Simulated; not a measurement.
# In2S3 (R-3c): converging the G0W0 gap, part 2 of 2

How do accuracy and time trade against each other in G0W0 on In2S3 (R-3c)?

G0W0 on PBEsol, plane waves, PAW. Known limits of the many-body steps: not at the basis limit; mesh may overstate the screening; no spin-orbit coupling; coarse k mesh.

So far. Step 4 (1098 empty bands, screening to 170 eV): Against the run with 4×4×4 mesh, 510 empty bands, screening to 102 eV, the gap moves by −0.05 eV.

**5. Changing the k mesh: 2×2×2 mesh, 510 empty bands, screening to 102 eV**

A second mesh at equal bands and cutoff isolates the sampling error. Bands and cutoff differ from the step before, so it is read against an earlier run that matches them.

Contents of input.yaml:

```yaml
crystal:
  lattice:
    - [3.2805, 1.8939975581, 5.8566666667]
    - [-3.2805, 1.8939975581, 5.8566666667]
    - [0.0, -3.7879951162, 5.8566666667]
  atoms:
    - { symbol: In, position: [0.3554877276, 0.3554877276, 0.3554877276] }
    - { symbol: In, position: [0.1445122724, 0.1445122724, 0.1445122724] }
    - { symbol: In, position: [0.6445122724, 0.6445122724, 0.6445122724] }
    - { symbol: In, position: [0.8554877276, 0.8554877276, 0.8554877276] }
    - { symbol: S, position: [0.5471086967, 0.9528913033, 0.25] }
    - { symbol: S, position: [0.25, 0.5471086967, 0.9528913033] }
    - { symbol: S, position: [0.9528913033, 0.25, 0.5471086967] }
    - { symbol: S, position: [0.4528913033, 0.0471086967, 0.75] }
    - { symbol: S, position: [0.75, 0.4528913033, 0.0471086967] }
    - { symbol: S, position: [0.0471086967, 0.75, 0.4528913033] }
kpoints:
  mp_grid: { grid: [2, 2, 2] }
hamiltonian:
  xc: pbesol
scf:
  occupations: { method: fixed }
gw:
  n_empty_bands: 510
  ecut_chi: 102
  qp_bands: [v3, c3]
  qp_kpoints: band_edges
  screening: { model: contour_deformation }
```

Started as:

```sh
$ dft run input.yaml --threads 3 --pin off --max-ram 92160MiB --backend cuda --events-out ev --progress --plain --runs-dir out --devices 1 --max-vram 13GiB
```

Numbers of over 12 decimals in the logs are rounded to 6 here.

Output:

```text
GPUs: using 1 of 1 available (devices: 1).
[...]
concurrent solve slots: 2 of 3 are kept, ahead of what memory takes: no pass of the eigensolver takes more rounds on 2
[...]
GPU FFT provider: cuFFT
GPU libraries: cuBLAS 13.8.2, cuFFT 12.4.0, cuSOLVER 12.3.4
Crystal: 10 atoms, lattice volume = 218.334 Å³
Basis set: ecut = 420 eV, 4243 PW (Γ)
[...]
1    43      6.8430   -18.5503     2.4018   -15.8436  0.7038     6.5325     6.5383  root
[...]
3    44      6.7326   -18.6798     2.4730   -15.8933  0.7035     6.4130     6.4191  root
     3    45      9.1900   -10.4060    -3.9513   -14.6407  0.7345     9.4780     9.4734  root
     3    46      9.1900   -10.4060    -3.9513   -14.6407  0.7345     9.4780     9.4734  root
     3    47     10.4575    -9.2272    -4.4247   -13.9428  0.7402    10.7532    10.7483  root
[key lines of the parts left out:]
SCF converged after 6 iterations
Free energy (F): -27416.484447 eV
Fermi energy:    6.861988 eV
```

It took 11 s on 1 × NVIDIA H100 80GB HBM3 (shared by 6 runs) with 3 threads of AMD EPYC 7R13 (Zen 3), shared host; peak memory 1.5 GiB.

Numbers from this step:

| Quantity | Value |
| --- | --- |
| bands summed | 554 |
| RPA ε∞ on this mesh (eigenvalues) | 23.26, 30.68, 30.68 |
| plane waves in the screening matrix | 519 |
| G0W0 gap on the mesh | 1.299 eV |
| k of the valence top | 0, -0.5, -0.5 |
| k of the conduction bottom | 0, 0, 0 |
| starting gap on the mesh | 0.6451 eV |
| least direct G0W0 gap on the computed points | 1.355 eV |

Against the run with 4×4×4 mesh, 510 empty bands, screening to 102 eV, the gap moves by −0.05 eV, while the start moved by +0.08 eV. A band edge is found at another k point on this mesh.

**6. Changing the frequency model: 4×4×4 mesh, 1098 empty bands, screening to 170 eV, plasmon pole**

A plasmon pole stands in for the full frequency dependence of the screening; this run shows what that costs in accuracy. Bands and cutoff differ from the step before, so it is read against an earlier run that matches them.

Edit input.yaml of step 5 so:

```diff
@@ -17,3 +17,3 @@
 kpoints:
-  mp_grid: { grid: [2, 2, 2] }
+  mp_grid: { grid: [4, 4, 4] }
 hamiltonian:
@@ -23,6 +23,6 @@
 gw:
-  n_empty_bands: 510
-  ecut_chi: 102
+  n_empty_bands: 1098
+  ecut_chi: 170.0
   qp_bands: [v3, c3]
   qp_kpoints: band_edges
-  screening: { model: contour_deformation }
+  screening: { model: godby_needs }
```

Output:

```text
GPUs: using 1 of 1 available (devices: 1).
[...]
GPU FFT provider: cuFFT
GPU libraries: cuBLAS 13.8.2, cuFFT 12.4.0, cuSOLVER 12.3.4
Crystal: 10 atoms, lattice volume = 218.334 Å³
Basis set: ecut = 420 eV, 4243 PW (Γ)
Bands: 54, of which v1, the nominal top of the filled ones, is band 44 counted from 1 (43 counted from 0)
Symmetry: 12 space group operations
[...]
k-points: 13 of 64
[...]
1    43      6.8106   -18.2296     1.9988   -15.6516  0.7673     6.2293     6.2314  root
[...]
12    44      6.7175   -18.5010     2.0205   -15.8960  0.7682     6.1308     6.1330  root
    12    45      9.1865   -10.5769    -3.7807   -14.6475  0.7931     9.4767     9.4763  root
    12    46      9.1865   -10.5769    -3.7807   -14.6475  0.7931     9.4767     9.4763  root
    12    47     10.4578    -9.4283    -4.2096   -13.9416  0.7986    10.7620    10.7615  root
[key lines of the parts left out:]
SCF converged after 7 iterations
Free energy (F): -27416.745158 eV
Fermi energy:    6.947894 eV
```

Elapsed: 4.9 min, on 1 × NVIDIA H100 80GB HBM3 (shared by 6 runs) with 3 threads; peak memory 12 GiB.

This step gave:

* bands summed: 1142
* plasmon-pole fit frequency: 23.57 eV
* RPA ε∞ on this mesh (eigenvalues): 10.22, 11.21, 11.21
* plane waves in the screening matrix: 1087
* G0W0 gap on the mesh: 1.421 eV
* k of the valence top: 0, 0.25, -0.25
* k of the conduction bottom: 0, 0, 0
* starting gap on the mesh: 0.5612 eV
* least direct G0W0 gap on the computed points: 1.579 eV

Against the run with 4×4×4 mesh, 1098 empty bands, screening to 170 eV, the gap moves by +0.13 eV.

**7. Changing the files and raising the bands: 4×4×4 mesh, 1628 empty bands, screening to 221 eV, hard PAW files**

Other atomic data (hard PAW) test the pseudisation: the cutoff goes from 420 to 710 eV and the valence electrons from 88 to 120, which opens shells that were frozen. Bands and screening cutoff change too, so the step is no clean test of the files.

Edit input.yaml of step 6 so:

```diff
@@ -20,2 +20,3 @@
   xc: pbesol
+  pseudopotentials: { kind: paw, source: dft }
 scf:
@@ -23,6 +24,6 @@
 gw:
-  n_empty_bands: 1098
-  ecut_chi: 170.0
+  n_empty_bands: 1628
+  ecut_chi: 221.0
   qp_bands: [v3, c3]
   qp_kpoints: band_edges
-  screening: { model: godby_needs }
+  screening: { model: contour_deformation }
```

Output:

```text
GPUs: using 1 of 1 available (devices: 1).
[...]
GPU FFT provider: cuFFT
GPU libraries: cuBLAS 13.8.2, cuFFT 12.4.0, cuSOLVER 12.3.4
Crystal: 10 atoms, lattice volume = 218.334 Å³
Basis set: ecut = 710 eV, 9367 PW (Γ)
Bands: 72, of which v1, the nominal top of the filled ones, is band 60 counted from 1 (59 counted from 0)
Symmetry: 12 space group operations
[...]
k-points: 13 of 64
[...]
12    59      7.6770   -18.5031     1.9761   -15.8996  0.7262     7.0143     7.0496  root ?
    12    60      7.6770   -18.5031     1.9761   -15.8996  0.7262     7.0143     7.0496  root ?
    12    61     10.1469   -10.5763    -3.9209   -14.6504  0.7615    10.3008    10.3001  root
    12    62     10.1469   -10.5763    -3.9209   -14.6504  0.7615    10.3008    10.3001  root
    12    63     11.4188    -9.4368    -4.3501   -13.9505  0.7665    11.5833    11.5824  root
[key lines of the parts left out:]
SCF converged after 9 iterations
Free energy (F): -40893.811797 eV
Fermi energy:    7.907420 eV
```

The job ended after 6.1 min (1 × NVIDIA H100 80GB HBM3 (shared by 6 runs) with 3 threads; peak memory 12 GiB; 11 min of CPU time).

Numbers from this step:

```
bands summed                                 : 1688
RPA ε∞ on this mesh (eigenvalues)            : 10.21, 11.20, 11.20
plane waves in the screening matrix          : 1593
G0W0 gap on the mesh                         : 1.313 eV
k of the valence top                         : 0, 0, 0.25
k of the conduction bottom                   : 0, 0, 0
starting gap on the mesh                     : 0.5624 eV
least direct G0W0 gap on the computed points : 1.474 eV
```

Against the run with 4×4×4 mesh, 1098 empty bands, screening to 170 eV, the gap moves by +0.018 eV.

**8. The runs together**

Times are wall times on 1 × NVIDIA H100 80GB HBM3 (shared by 6 runs) with 3 threads of AMD EPYC 7R13 (Zen 3), shared host, good to a factor of about two.

| mesh | files | frequency | bands summed | cutoff (eV) | start (eV) | G0W0 (eV) | time | host memory (GiB) |
| --- | --- | --- | --- | --- | --- | --- | --- | --- |
| 4×4×4 | default PAW | contour deformation | 224 | 51 | 0.561 | 1.469 | 31 s | 1.4 |
| 4×4×4 | default PAW | contour deformation | 554 | 102 | 0.561 | 1.344 | 48 s | 2.4 |
| 4×4×4 | default PAW | contour deformation | 1142 | 170 | 0.561 | 1.295 | 3.3 min | 5.4 |
| 2×2×2 | default PAW | contour deformation | 554 | 102 | 0.645 | 1.299 | 11 s | 1.5 |
| 4×4×4 | default PAW | plasmon pole | 1142 | 170 | 0.561 | 1.421 | 4.9 min | 12 |
| 4×4×4 | hard PAW | contour deformation | 1688 | 221 | 0.562 | 1.313 | 6.1 min | 12 |

How the two edges are built up, in eV (the quasiparticle level is the starting level plus Σx plus Σc less Vxc):

| run | edge | start | Σx | Σc | Vxc | Z | QP |
| --- | --- | --- | --- | --- | --- | --- | --- |
| 224 bands | valence top | 6.94 | -18.50 | 2.50 | -15.97 | 0.74 | 6.92 |
| 224 bands | conduction bottom | 7.51 | -12.37 | -2.91 | -16.16 | 0.78 | 8.38 |
| 554 bands | valence top | 6.95 | -18.46 | 2.18 | -15.90 | 0.73 | 6.56 |
| 554 bands | conduction bottom | 7.51 | -12.37 | -3.39 | -16.16 | 0.78 | 7.91 |
| 1142 bands | valence top | 6.95 | -18.46 | 1.98 | -15.90 | 0.73 | 6.37 |
| 1142 bands | conduction bottom | 7.51 | -12.37 | -3.63 | -16.16 | 0.78 | 7.66 |

**9. Summary of results**

```yaml
224_bands_51_ev: 1.469 eV
554_bands_102_ev: 1.344 eV
1142_bands_170_ev: 1.295 eV
estimated_limit_in_bands_and_cutoff: 1.25 eV
mesh_and_start: 4×4×4, PBEsol
```

A line in one over the bands through the two highest rungs gives 1.25 eV, −0.05 eV from the top rung; the pair below can't check it, so it is rough. The rungs stand 0.22 eV (224 bands), 0.09 eV (554 bands) and 0.05 eV (1142 bands) from it. From 224 to 1142 bands the gap moves by −0.17 eV while the time grows 6.4-fold. On the 2×2×2 mesh in place of 4×4×4 the gap differs by −0.05 eV, of which +0.08 eV is already in the start. The plasmon-pole model gives +0.13 eV against contour deformation, 17 % of the correction, and saved no time in this program. With hard PAW files and 1688 bands the gap is 1.31 eV; the line for the default PAW files gives 1.28 eV at that count, a difference of +0.03 eV that holds the line's own error too. The cheapest rung within 0.1 eV of this estimate is that with 554 bands (48 s). The 4×4×4 mesh misses a band edge: over a band path and its finer mesh (run apart) the PBEsol gap is 0.49 eV, so the G0W0 gap over the zone may lie about 0.07 eV below its value on the mesh. The many-body steps are scalar-relativistic: spin-orbit coupling is not in them.

[Paths, hosts, dates, memory and timing lines, banners, echoed tables and standing remarks are left out of the program output.]

[Logs are printed without paths, hosts, clocks, repeated set-up lines and the standing remarks that a program may print on its own settings, such as how far it seeks lower states.]

[Runs of the session that timed out or met a known fault of the program may be left out.]

[Cells called generated may have been cut or substituted from an entry of the Crystallography Open Database or the Materials Project.]

[Hosts, paths, dates, database ids (printed as entryN), source tags and the programs' standing remarks are cut or masked in the printed files.]
